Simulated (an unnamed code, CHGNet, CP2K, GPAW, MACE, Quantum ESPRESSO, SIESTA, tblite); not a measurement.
# I-4 (COD entry) Al2CdS4, size series (56 atoms) in tblite

How do the settings of tblite change the result for I-4 (COD entry) Al2CdS4, size series (56 atoms)? A plane-wave run serves as the yardstick.

Program: tblite 0.8.0. Level of theory: the method is named at each step. Results are calculated unless marked as measured.

## Step 1: Set-up

The cell holds 56 atoms: 16 Al, 8 Cd and 32 S. Cell: a = 11.128 Å, b = 11.128 Å, c = 10.320 Å, α = 90.0°, β = 90.0°, γ = 90.0°. It derives from Al2CdS4 (I-4 (measured, COD)), repeated 2×2×1. I-4 (COD entry) Al2CdS4 (cell 5.564, 5.564, 10.32, 90, 90, 90), 2 x 2 x 1 conventional cells; every coordinate displaced by a Gaussian of 0.08 Å. Then every atom was moved at random, 0.03 Å r.m.s. a Cartesian component.

The yardstick, on the same geometry:

```
method                                           : Kohn-Sham DFT, PBE, PAW, plane waves (unnamed code); cutoff 420 eV, Γ point, fermi-dirac smearing of 0.05 eV; PAW set soft_2
r.m.s. force component                           : 1.254 eV/Å
longest force                                    : 4.442 eV/Å
pressure                                         : 1.232 GPa
gap (highest filled to lowest empty level) : 2.17 eV
SCF cycles                                       : 7
time                                             : 4.5 s on 8 threads of Arm Neoverse V2, shared host
CPU time                                         : 32 s
```

## Step 2: GFN1-xTB

Method: GFN1-xTB tight binding, diagonalisation.

The input, run.py:

```python
import numpy as np
from ase.io import read
from tblite.ase import TBLite

atoms = read("structure.xyz")
atoms.calc = TBLite(method="GFN1-xTB", electronic_temperature=580, accuracy=1.0, max_iterations=250, mixer_damping=0.1, verbosity=1)
energy = atoms.get_potential_energy()
forces = atoms.get_forces()
print(f"energy {energy:.6f} eV")
print("forces (eV/A)")
for i, (a, f) in enumerate(zip(atoms, forces)):
    print(f"{i:4d} {a.symbol:2s} {f[0]:10.5f} {f[1]:10.5f} {f[2]:10.5f}")
stress = -atoms.get_stress(voigt=False) * 160.21766
print("stress (GPa, compression positive)")
for row in stress:
    print(" ".join(f"{x:10.4f}" for x in row))
print("charges (e)")
print(np.array2string(atoms.get_charges(), precision=4, suppress_small=True, max_line_width=110, threshold=100000))
```

The input, structure.xyz:

```xyz
56
Lattice="11.12800 0.00000 0.00000 0.00000 11.12800 0.00000 0.00000 0.00000 10.32000" Properties=species:S:1:pos:R:3 pbc="T T T"
Al 0.09704 2.78990 2.60931
Al 2.74472 0.00445 7.71926
Al 0.12908 0.07767 10.23610
Al 2.75106 2.84365 5.03998
Cd 2.79279 2.81928 10.26396
Cd 11.12121 11.06702 5.18745
S 1.55247 1.29775 1.29960
S 4.24533 4.30954 1.25894
S 1.37642 4.28383 8.93093
S 4.04603 1.40591 8.97572
S 4.03546 4.11291 6.38261
S 1.27961 1.49594 6.29345
S 4.17556 1.43829 3.83563
S 1.44775 4.13294 3.73336
Al 0.01758 8.37304 2.59496
Al 2.68196 5.43024 7.78737
Al 0.06298 5.57691 0.12745
Al 2.90808 8.54953 5.13957
Cd 2.85978 8.35713 0.11703
Cd 11.10997 5.48176 5.22223
S 1.43996 6.85819 1.31446
S 4.10979 9.77862 1.48835
S 1.41570 9.66489 8.86116
S 4.12849 7.00585 8.95023
S 4.16098 9.79053 6.65207
S 1.36385 6.92607 6.57436
S 4.07674 6.92418 3.84585
S 1.40914 9.67502 3.68713
Al 5.53896 2.71768 2.56473
Al 8.61051 10.90399 7.81389
Al 5.60540 0.09937 10.31257
Al 8.49589 2.71390 5.04080
Cd 8.38183 2.77933 0.00031
Cd 5.45328 0.08435 5.05525
S 7.03512 1.50540 1.33242
S 9.72242 4.24722 1.37225
S 6.94131 4.07863 9.05487
S 9.71141 1.33391 8.96983
S 9.64408 4.13617 6.48643
S 6.91294 1.53544 6.44030
S 9.54415 1.39345 3.89281
S 7.09966 4.22608 3.60674
Al 5.57257 8.27400 2.44501
Al 8.38384 5.59994 7.62679
Al 5.53907 5.61975 0.02291
Al 8.39318 8.41266 5.08229
Cd 8.32308 8.46351 0.03406
Cd 5.48978 5.56378 5.24968
S 6.78875 6.85396 1.33293
S 9.78329 9.79876 1.38247
S 6.86141 9.78441 8.93908
S 9.86575 6.97670 8.99966
S 9.80099 9.51155 6.42048
S 6.95200 7.07407 6.40480
S 9.62694 6.88100 3.71272
S 7.02600 9.70417 3.83264
```

Command:

```bash
OMP_NUM_THREADS=1 python run.py > output.txt
```

Output:

```text
------------------------------------------------------------
  cycle        total energy    energy error   density error
------------------------------------------------------------
      1     -145.1806232584  -1.4515509E+02   5.7091863E-01
      2     -147.9583596331  -2.7777364E+00   4.2578918E-01
      3     -148.6257895068  -6.6742987E-01   2.4154258E-01
      4     -148.8513719364  -2.2558243E-01   1.1167657E-01
      5     -148.9216304660  -7.0258530E-02   3.1580954E-02
      6     -148.9472283850  -2.5597919E-02   1.3045480E-02
      7     -148.9506490329  -3.4206479E-03   3.9883923E-03
      8     -148.9508051772  -1.5614431E-04   1.4809877E-03
      9     -148.9508408355  -3.5658301E-05   7.3155109E-04
     10     -148.9508457489  -4.9133909E-06   4.6855377E-04
     11     -148.9508476227  -1.8737747E-06   2.2695226E-04
     12     -148.9508476965  -7.3822974E-08   1.1693937E-04
     13     -148.9508477246  -2.8152016E-08   6.3652699E-05
     14     -148.9508476944   3.0207275E-08   5.3064520E-05
     15     -148.9508477511  -5.6698724E-08   1.9419571E-05
------------------------------------------------------------
energy -4053.159017 eV
forces (eV/A)
   0 Al   -0.79903   -0.39477   -0.64691
   1 Al   -0.56577    0.41426    0.01903
   2 Al   -0.08108   -0.67702    0.18379
   3 Al   -0.03171   -0.53781    0.39043
   4 Cd   -0.34324    1.15484    0.58129
   5 Cd   -0.25953   -0.29059   -0.85306
   6 S    -2.53425   -0.34439    0.70523
   7 S     0.96753   -0.52113    0.86366
   8 S    -1.94794   -0.17610    1.13402
   9 S     1.63974   -2.44880   -0.88826
  10 S    -1.71331   -0.78092    1.07905
  11 S     2.68009    0.82129    1.22676
  12 S    -2.01268    2.69311   -1.72866
  13 S     0.43037   -1.08692   -0.36478
  14 Al   -0.68766   -1.02285   -0.45579
  15 Al    1.34249    2.17341   -1.41465
  16 Al   -0.65306    0.11498   -0.60592
  17 Al   -0.41930   -1.22925    0.08391
  18 Cd   -0.37202    0.02405   -0.51534
  19 Cd    0.17981    0.68657   -0.38136
  20 S    -1.91713   -0.14884    0.95837
  21 S     2.58304    1.11896    0.18671
  22 S    -0.83496    2.19943    0.20305
  23 S     0.97583   -2.53543   -0.52737
[...]
48 S     0.02145    0.15561    0.03569
  49 S     2.09043    0.76321    0.15573
  50 S    -0.18638    1.62667   -0.20982
  51 S    -0.24833   -1.79629   -0.09577
  52 S    -1.36971   -0.11744    1.10868
  53 S     2.09652    0.30338    0.80375
  54 S     0.15089    2.18092   -0.01638
  55 S    -0.08305   -1.60615   -0.72155
stress (GPa, compression positive)
   -1.0075     0.4372    -0.3323
    0.4372    -0.8296     0.6264
   -0.3323     0.6264     0.5156
charges (e)
[ 0.2124  0.2143  0.1978  0.2237  0.2519  0.2464 -0.1597 -0.1849 -0.1635 -0.1618 -0.1562 -0.188  -0.1514
 -0.137   0.2137  0.2271  0.2133  0.2065  0.2485  0.2271 -0.1667 -0.1633 -0.1641 -0.1948 -0.1333 -0.2052
 -0.1686 -0.1568  0.2224  0.2205  0.2097  0.2027  0.2713  0.2345 -0.1529 -0.1582 -0.196  -0.1461 -0.15
 -0.2295 -0.1548 -0.2036  0.2169  0.2055  0.2163  0.2128  0.2146  0.2253 -0.133  -0.1739 -0.1414 -0.1846
 -0.1295 -0.1656 -0.1753 -0.1854]
```

Banners, paths, timers and routine set-up lines are dropped from the logs unmarked, and long logs keep their key lines alone; longer cuts are marked.

Against the reference:

```
r.m.s. force component                  : 1.194 eV/Å
r.m.s. difference of force components   : 273.9 meV/Å
longest difference of force vectors     : 757.9 meV/Å
force difference over r.m.s. force      : 21.85 %
slope of forces against the reference's : 0.93
correlation of force components         : 0.9761
pressure                                : -0.4405 GPa
pressure difference                     : -1.672 GPa
```

Length of the force difference by element (eV/Å):

```csv
element,atoms,mean,most
Al,16,0.35,0.62
Cd,8,0.26,0.36
S,32,0.55,0.76
```

The surroundings of Al32, which bears the longest force, nearest first, numbered as they follow in the input and with coordinates relative to it.

| atom | x | y | z | distance (Å) | bonds | Mulliken charge (e) | Fx | Fy | Fz (eV/Å) |
| --- | --- | --- | --- | --- | --- | --- | --- | --- | --- |
| Al32 | 0.00 | 0.00 | 0.00 | 0.00 | 4 | 0.20 | -2.98 | 2.00 | 1.85 |
| S41 | 1.05 | -1.32 | -1.15 | 2.04 | 3 | -0.15 | 2.12 | -0.39 | -2.30 |
| S39 | 1.15 | 1.42 | 1.45 | 2.33 | 3 | -0.15 | -1.35 | -0.80 | 0.43 |
| S40 | -1.58 | -1.18 | 1.40 | 2.42 | 3 | -0.23 | 2.31 | -0.18 | 0.11 |
| S42 | -1.40 | 1.51 | -1.43 | 2.51 | 3 | -0.20 | -0.44 | -1.96 | 0.57 |
| Al1 | 2.73 | 0.08 | -2.43 | 3.66 | 4 | 0.21 | -0.80 | -0.39 | -0.65 |
| Cd20 | 2.61 | 2.77 | 0.18 | 3.81 | 4 | 0.23 | 0.18 | 0.69 | -0.38 |
| Cd6 | 2.63 | -2.77 | 0.15 | 3.82 | 4 | 0.25 | -0.26 | -0.29 | -0.85 |
| Al29 | -2.96 | 0.00 | -2.48 | 3.86 | 4 | 0.22 | 0.77 | 1.41 | 0.03 |
| Al44 | -0.11 | 2.89 | 2.59 | 3.88 | 4 | 0.21 | -0.52 | 0.22 | 0.84 |

Atoms are counted from 1 here, from 0 in the log.

Forces lie 22 % from the reference's.

## Step 3: GFN2-xTB

Method: GFN2-xTB tight binding, diagonalisation.

run.py: that of step 2 with these lines changed.

```diff
@@ -5,3 +5,3 @@
 atoms = read("structure.xyz")
-atoms.calc = TBLite(method="GFN1-xTB", electronic_temperature=580, accuracy=1.0, max_iterations=250, mixer_damping=0.1, verbosity=1)
+atoms.calc = TBLite(method="GFN2-xTB", electronic_temperature=580, accuracy=1.0, max_iterations=250, mixer_damping=0.1, verbosity=1)
 energy = atoms.get_potential_energy()
```

structure.xyz is that of step 2.

Output:

```text
------------------------------------------------------------
  cycle        total energy    energy error   density error
------------------------------------------------------------
      1     -122.6008356437  -1.2310634E+02   4.8755999E-01
      2     -124.5954560683  -1.9946204E+00   4.1991521E-01
      3     -127.2677817269  -2.6723257E+00   2.6710517E-01
[...]
34     -128.9410939865   2.6155647E-09   2.0138205E-05
     35     -128.9410939946  -8.0868574E-09   1.4120221E-05
------------------------------------------------------------
energy -3508.665883 eV
forces (eV/A)
   0 Al   -0.95414   -0.52351   -0.80368
   1 Al   -0.70449    0.62818   -0.00041
   2 Al   -0.07173   -0.60699    0.19911
[...]
54 S     0.29449    1.69007    0.07359
  55 S    -0.32029   -1.04764   -0.64654
stress (GPa, compression positive)
   -2.7858     0.5010    -0.3808
    0.5010    -2.5943     0.8384
   -0.3808     0.8384    -2.3980
charges (e)
[ 0.5075  0.4916  0.4847  0.4917  0.2877  0.2784 -0.2995 -0.3624 -0.3251 -0.2992 -0.3101 -0.352  -0.3109
 -0.273   0.4987  0.5054  0.4957  0.5039  0.2961  0.2881 -0.3302 -0.3161 -0.3037 -0.3639 -0.2615 -0.3814
 -0.322  -0.3053  0.5078  0.5092  0.5097  0.4812  0.3059  0.2965 -0.3014 -0.3026 -0.3704 -0.2857 -0.3184
 -0.3924 -0.3025 -0.3729  0.4975  0.5148  0.492   0.4872  0.2754  0.2967 -0.2787 -0.3221 -0.2925 -0.3453
 -0.2719 -0.3325 -0.336  -0.3618]
```

Numbers from this run, and their distance from the reference:

* r.m.s. force component: 1.072 eV/Å
* r.m.s. difference of force components: 336.5 meV/Å
* longest difference of force vectors: 1238 meV/Å
* force difference over r.m.s. force: 26.84 %
* slope of forces against the reference's: 0.8299
* correlation of force components: 0.9701
* pressure: -2.593 GPa
* pressure difference: -3.824 GPa

Against the first run (22 %), the force difference from the reference is 27 % (35 SCF steps against 15).

## Step 4: The ladder

Differences are against the plane-wave reference, forces as r.m.s. over components; share is that over the reference's r.m.s. force, slope the least-squares factor from reference forces to these. Total energies of different programs have different zeros and aren't compared.

```csv
run,"Δ force, r.m.s. (meV/Å)",share (%),slope,Δ pressure (GPa),cores,CPU time,memory (GiB)
reference,-,-,-,-,8,32 s,1.4
tblite GFN1-xTB,274,21.8,0.930,-1.67,1,-,-
tblite GFN2-xTB,336,26.8,0.830,-3.82,1,-,-
```

CPU time is summed over cores on a shared host, where runs went side by side, so it is rough.

Mean charges by element (e), by run and scheme:

| run | scheme | Al | Cd | S |
| --- | --- | --- | --- | --- |
| reference | Löwdin | +0.57 | +1.35 | -0.52 |
| tblite GFN1-xTB | Mulliken | +0.21 | +0.24 | -0.17 |
| tblite GFN2-xTB | Mulliken | +0.50 | +0.29 | -0.32 |

The reference's Löwdin charges lack the electrons that the projection spills, 0.063 e an atom on average.

## Step 5: Summary of results

```yaml
nearest_in_forces: tblite GFN1-xTB, 22 %
```

What this shows: Tight binding differs by 22 % (tblite GFN1-xTB) to 27 % (tblite GFN2-xTB); it is another model, with fitted parameters of its own, and the xTB methods hold dispersion. Of the electronic-structure runs, tblite GFN1-xTB comes nearest, at 22 %; its pressure misses by -1.7 GPa. Charges hang on model, scheme and program or settings: among these rows the mean for Cd runs from +0.24 to +1.35 e. Periodic xTB results under one method name differ between programs and library versions. The electronic-structure runs sample only Γ, in a cell whose shortest periodic width is 10 Å.

[Also dropped from logs without a mark: logging warnings of Python, and SIESTA's first energy breakdown and zero terms.]

[Logs are printed without paths, hosts, clocks, repeated set-up lines and the standing remarks that a program may print on its own settings, such as how far it seeks lower states.]

[Hosts, paths, dates, database ids (printed as entryN), source tags and the programs' standing remarks are cut or masked in the printed files.]

[This study's Quantum ESPRESSO runs used version 7.5.]
